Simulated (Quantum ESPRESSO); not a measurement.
# Collinear magnetic orders of Ce2O3 with Quantum ESPRESSO, part 2 of 2

A self-consistent run ends on one state, which hangs on the start. Several orders of Ce2O3 are started in Quantum ESPRESSO and their energies compared.

Quantum ESPRESSO 7.5; PBE; plane waves with SSSP 1.3 efficiency PBE potentials, no spin-orbit coupling.

So far, absolute magnetization (μB): step 2 (run 1, typed as ferro ++) 2.13.

### Step 3. Start 2: antiferro +−

pw.in reads:

```
&CONTROL
  calculation = 'scf'
  prefix = 'pwscf'
  outdir = './tmp'
  pseudo_dir = './pseudo'
  disk_io = 'nowf'
/
&SYSTEM
  ibrav = 0
  celldm(1) = 8
  nat = 5
  ntyp = 3
  ecutwfc = 55
  ecutrho = 440
  nbnd = 30
  occupations = 'smearing'
  smearing = 'fd'
  degauss = 0.00734986
  nspin = 2
  starting_magnetization(1) = 0.0833
  starting_magnetization(2) = -0.0833
  starting_magnetization(3) = 0
/
&ELECTRONS
  conv_thr = 1d-08
  electron_maxstep = 150
  mixing_beta = 0.3
/
ATOMIC_SPECIES
Ce1   140.1160 Ce.paw.z_12.atompaw.wentzcovitch.v1.2.upf
Ce2   140.1160 Ce.paw.z_12.atompaw.wentzcovitch.v1.2.upf
O      15.9990 O.pbe-n-kjpaw_psl.0.1.UPF
CELL_PARAMETERS alat
   0.9143874371485    0.0000000000000    0.0000000000000
  -0.4571937185743    0.7918827494667    0.0000000000000
   0.0000000000000    0.0000000000000    1.3926744690921
ATOMIC_POSITIONS crystal
Ce1     0.6666666700    0.3333333300    0.7613077200
Ce2     0.3333333300    0.6666666700    0.2386922800
O       0.6666666700    0.3333333300    0.3511116200
O       0.3333333300    0.6666666700    0.6488883800
O       0.0000000000    0.0000000000    0.0000000000
K_POINTS automatic
6 6 6 0 0 0
```

Launch:

```sh
$ OMP_NUM_THREADS=1 mpirun -n 2 pw.x -nk 2 -in pw.in > pw.out
```

The log of the run:

```text
[banner, memory and clock lines left out]
Program PWSCF v.7.5 starts

     file Ce.paw.z_12.atompaw.wentzcovitch.v1.2.upf: wavefunction(s)  6S 0P 5D 0D 4F 0F renormalized
     file Ce.paw.z_12.atompaw.wentzcovitch.v1.2.upf: wavefunction(s)  6S 0P 5D 0D 4F 0F renormalized
     file O.pbe-n-kjpaw_psl.0.1.UPF: wavefunction(s)  2P renormalized
     Message from routine setup:
     using ibrav=0 with symmetry is DISCOURAGED, use correct ibrav instead

     bravais-lattice index     =            0
     lattice parameter (alat)  =       8.0000  a.u.
     unit-cell volume          =     516.3102 (a.u.)^3
     number of atoms/cell      =            5
     number of atomic types    =            3
     number of electrons       =        42.00
     number of Kohn-Sham states=           30
     kinetic-energy cutoff     =      55.0000  Ry
     charge density cutoff     =     440.0000  Ry
     scf convergence threshold =      1.0E-08
     mixing beta               =       0.3000
     number of iterations used =            8  plain     mixing
     Exchange-correlation= SLA  PW   PBX  PBC
                           (   1   4   3   4   0   0   0)

     celldm(1)=   8.000000  celldm(2)=   0.000000  celldm(3)=   0.000000
     celldm(4)=   0.000000  celldm(5)=   0.000000  celldm(6)=   0.000000

     crystal axes: (cart. coord. in units of alat)
               a(1) = (   0.914387   0.000000   0.000000 )
               a(2) = (  -0.457194   0.791883   0.000000 )
               a(3) = (   0.000000   0.000000   1.392674 )

     reciprocal axes: (cart. coord. in units 2 pi/alat)
               b(1) = (  1.093628  0.631407 -0.000000 )
               b(2) = (  0.000000  1.262813  0.000000 )
               b(3) = (  0.000000 -0.000000  0.718043 )

     PseudoPot. # 1 for Ce read from file:
     Ce.paw.z_12.atompaw.wentzcovitch.v1.2.upf
     Pseudo is Projector augmented-wave + core cor, Zval = 12.0

     PseudoPot. # 2 for Ce read from file:
     Ce.paw.z_12.atompaw.wentzcovitch.v1.2.upf
     Pseudo is Projector augmented-wave + core cor, Zval = 12.0

     PseudoPot. # 3 for O  read from file:
     O.pbe-n-kjpaw_psl.0.1.UPF
     Pseudo is Projector augmented-wave + core cor, Zval =  6.0

     atomic species   valence    mass     pseudopotential
     Ce1              12.00   140.11600     Ce( 1.00)
     Ce2              12.00   140.11600     Ce( 1.00)
     O                 6.00    15.99900     O ( 1.00)

     Starting magnetic structure
     atomic species   magnetization
     Ce1             0.083
     Ce2            -0.083
     O               0.000

      6 Sym. Ops. (no inversion) found

   Cartesian axes

     site n.     atom                  positions (alat units)
         1        Ce1    tau(   1) = (   0.4571937   0.2639609   1.0602538  )
         2        Ce2    tau(   2) = (  -0.0000000   0.5279218   0.3324206  )
         3        O      tau(   3) = (   0.4571937   0.2639609   0.4889842  )
         4        O      tau(   4) = (  -0.0000000   0.5279218   0.9036903  )
         5        O      tau(   5) = (   0.0000000   0.0000000   0.0000000  )

     number of k points=    34  Fermi-Dirac smearing, width (Ry)=  0.0073
                       cart. coord. in units 2pi/alat
        k(    1) = (   0.0000000   0.0000000   0.0000000), wk =   0.0046296
        k(    2) = (   0.0000000   0.0000000   0.1196738), wk =   0.0092593
        k(    3) = (   0.0000000   0.0000000   0.2393476), wk =   0.0092593
        k(    4) = (   0.0000000   0.0000000  -0.3590214), wk =   0.0046296
        k(    5) = (   0.0000000   0.2104689   0.0000000), wk =   0.0277778
        [... 29 further k-points ...]

     Dense  grid:    80613 G-vectors     FFT dimensions: (  50,  50,  75)

     Smooth grid:    28541 G-vectors     FFT dimensions: (  36,  36,  54)

     Generating pointlists ...
     new r_m :   0.2271 (alat units)  1.8171 (a.u.) for type    1
     new r_m :   0.2271 (alat units)  1.8171 (a.u.) for type    2
     new r_m :   0.2271 (alat units)  1.8171 (a.u.) for type    3

     Initial potential from superposition of free atoms

     starting charge      41.9860, renormalised to      42.0000
     Starting wfcs are   76 randomized atomic wfcs
     Checking if some PAW data can be deallocated...

     Self-consistent Calculation

     iteration #  1     ecut=    55.00 Ry     beta= 0.30
     Davidson diagonalization with overlap
     ethr =  1.00E-02,  avg # of iterations =  2.1

     total energy              =   -1070.17505384 Ry
     estimated scf accuracy    <       2.48497791 Ry

     total magnetization       =     1.78 Bohr mag/cell
     absolute magnetization    =     2.05 Bohr mag/cell

     iteration #  2     ecut=    55.00 Ry     beta= 0.30
     Davidson diagonalization with overlap
     ethr =  5.92E-03,  avg # of iterations =  6.1

     total energy              =   -1075.76385695 Ry
     estimated scf accuracy    <       2.30839247 Ry

     total magnetization       =     1.92 Bohr mag/cell
     absolute magnetization    =     2.32 Bohr mag/cell

     [... further iterations left out ...]

     iteration # 44     ecut=    55.00 Ry     beta= 0.30
     Davidson diagonalization with overlap
     ethr =  4.11E-10,  avg # of iterations =  7.5

     negative rho (up, down):  0.000E+00 3.390E-03

     total energy              =   -1089.86039594 Ry
     estimated scf accuracy    <       0.00000012 Ry

     total magnetization       =     1.97 Bohr mag/cell
     absolute magnetization    =     2.13 Bohr mag/cell

     iteration # 45     ecut=    55.00 Ry     beta= 0.30
     Davidson diagonalization with overlap
     ethr =  2.86E-10,  avg # of iterations =  3.7

     negative rho (up, down):  0.000E+00 3.391E-03

     Magnetic moment per site  (integrated on atomic sphere of radius R)
     atom   1 (R=0.227)  charge=  7.1652  magn=  0.8196
     atom   2 (R=0.227)  charge=  7.1652  magn=  0.8197
     atom   3 (R=0.227)  charge=  6.2109  magn= -0.0182
     atom   4 (R=0.227)  charge=  6.2109  magn= -0.0182
     atom   5 (R=0.227)  charge=  6.0699  magn= -0.0370

     End of self-consistent calculation

     [... lines left out ...]
     the Fermi energy is    14.0205 ev

!    total energy              =   -1089.86039598 Ry
     total all-electron energy =     -1416.401073 Ry
     estimated scf accuracy    <          5.1E-09 Ry
     smearing contrib. (-TS)   =      -0.02067053 Ry
     internal energy E=F+TS    =   -1089.83972545 Ry

     The total energy is F=E-TS. E is the sum of the following terms:
     one-electron contribution =     -19.10021585 Ry
     hartree contribution      =      42.59453453 Ry
     xc contribution           =     -50.25209023 Ry
     ewald contribution        =    -224.74916394 Ry
     one-center paw contrib.   =    -838.33278996 Ry

     total magnetization       =     1.97 Bohr mag/cell
     absolute magnetization    =     2.13 Bohr mag/cell

     convergence has been achieved in  45 iterations
```

Wall time 9 min (2 MPI ranks of Arm Neoverse V2, shared host); peak memory 1.1 GiB.

Spin moment in the atom's sphere by atom:

```
atom  spin moment in the atom's sphere (μB)
 Ce1                                  0.820
 Ce2                                  0.820
  O3                                 -0.018
  O4                                 -0.018
  O5                                 -0.037
```

This step gave:

* smearing term TS: 0.2812 eV
* magnetization: 1.97 μB
* absolute magnetization: 2.134 μB
* final state: ferromagnetic

The typed signs were not kept.

### Step 4. Start 3: no spin polarisation

pw.in reads:

```
&CONTROL
  calculation = 'scf'
  prefix = 'pwscf'
  outdir = './tmp'
  pseudo_dir = './pseudo'
  disk_io = 'nowf'
/
&SYSTEM
  ibrav = 0
  celldm(1) = 8
  nat = 5
  ntyp = 2
  ecutwfc = 55
  ecutrho = 440
  nbnd = 30
  occupations = 'smearing'
  smearing = 'fd'
  degauss = 0.00734986
/
&ELECTRONS
  conv_thr = 1d-08
  electron_maxstep = 150
  mixing_beta = 0.3
/
ATOMIC_SPECIES
Ce    140.1160 Ce.paw.z_12.atompaw.wentzcovitch.v1.2.upf
O      15.9990 O.pbe-n-kjpaw_psl.0.1.UPF
CELL_PARAMETERS alat
   0.9143874371485    0.0000000000000    0.0000000000000
  -0.4571937185743    0.7918827494667    0.0000000000000
   0.0000000000000    0.0000000000000    1.3926744690921
ATOMIC_POSITIONS crystal
Ce      0.6666666700    0.3333333300    0.7613077200
Ce      0.3333333300    0.6666666700    0.2386922800
O       0.6666666700    0.3333333300    0.3511116200
O       0.3333333300    0.6666666700    0.6488883800
O       0.0000000000    0.0000000000    0.0000000000
K_POINTS automatic
6 6 6 0 0 0
```

The log of the run:

```text
     [... lines left out ...]
Program PWSCF v.7.5 starts
     [... lines left out ...]
     number of atoms/cell      =            5
     [... lines left out ...]
     number of electrons       =        42.00
     number of Kohn-Sham states=           30
     kinetic-energy cutoff     =      55.0000  Ry
     charge density cutoff     =     440.0000  Ry
     scf convergence threshold =      1.0E-08
     [... lines left out ...]
     12 Sym. Ops., with inversion, found
     [... lines left out ...]
     number of k points=    34  Fermi-Dirac smearing, width (Ry)=  0.0073
     [... lines left out ...]
     iteration # 21     ecut=    55.00 Ry     beta= 0.30
     [... lines left out ...]
     the Fermi energy is    14.0854 ev
!    total energy              =   -1089.85122824 Ry
     [... lines left out ...]
     estimated scf accuracy    <          8.9E-09 Ry
     smearing contrib. (-TS)   =      -0.03143648 Ry
     [... lines left out ...]
     convergence has been achieved in  21 iterations
```

Elapsed: 2.1 min, on 2 MPI ranks; peak memory 0.96 GiB; 4.1 min of CPU time.

This step gave:

```yaml
smearing_term_ts: 0.4277 eV
final_state: non-magnetic (no spin polarisation)
```

### Step 5. Energies of the orders

An order is kept where moments of 0.15 μB or more survive with the typed signs; meshes match where a doubled cell samples the same k points as the first cell.

Orders:

```
               start    final state  typed order kept  energy over the lowest (meV a seeded atom)  largest site moment (μB)  net moment (μB a cell of the first run)  mesh matched  CPU time (s)
            ferro ++  ferromagnetic               yes                                           0                    0.8196                                     1.97           yes         589.5
        antiferro +-  ferromagnetic                no                                      0.1102                    0.8197                                     1.97           yes          1080
no spin polarisation   non-magnetic                 -                                       62.48                         0                                        0           yes         248.6
```

### Step 6. Results

* lowest state found: ferromagnetic (from ferro ++ and antiferro +-)
* largest site moment: 0.820 μB
* state without moments: 62.5 meV a seeded atom higher

**Reading.** 1 start left the typed signs, so such an energy belongs to the state reached, not the one typed. This is the lowest of 3 collinear or spinless starts, no proof of the ground state. Open 4f shells have many stationary orbital fillings, so the state need not be the lowest, and spin-only moments miss the orbital part. Without a U the 4f states are treated as itinerant, which they seldom are. Energies are free energies at an electronic temperature of 1160 K, which lowers moments and differences where the moments are itinerant.

[Logs and program files are shortened in this print: banners, set-up blocks, solver, clock and traceback lines can be left out without a mark of their own.]

[Logs are printed without paths, hosts, clocks, repeated set-up lines and the standing remarks that a program may print on its own settings, such as how far it seeks lower states.]

[Hosts, paths, dates, database ids (printed as entryN), source tags and the programs' standing remarks are cut or masked in the printed files.]

[Where a cell is said to come from a database of computed structures, the database is the Materials Project.]
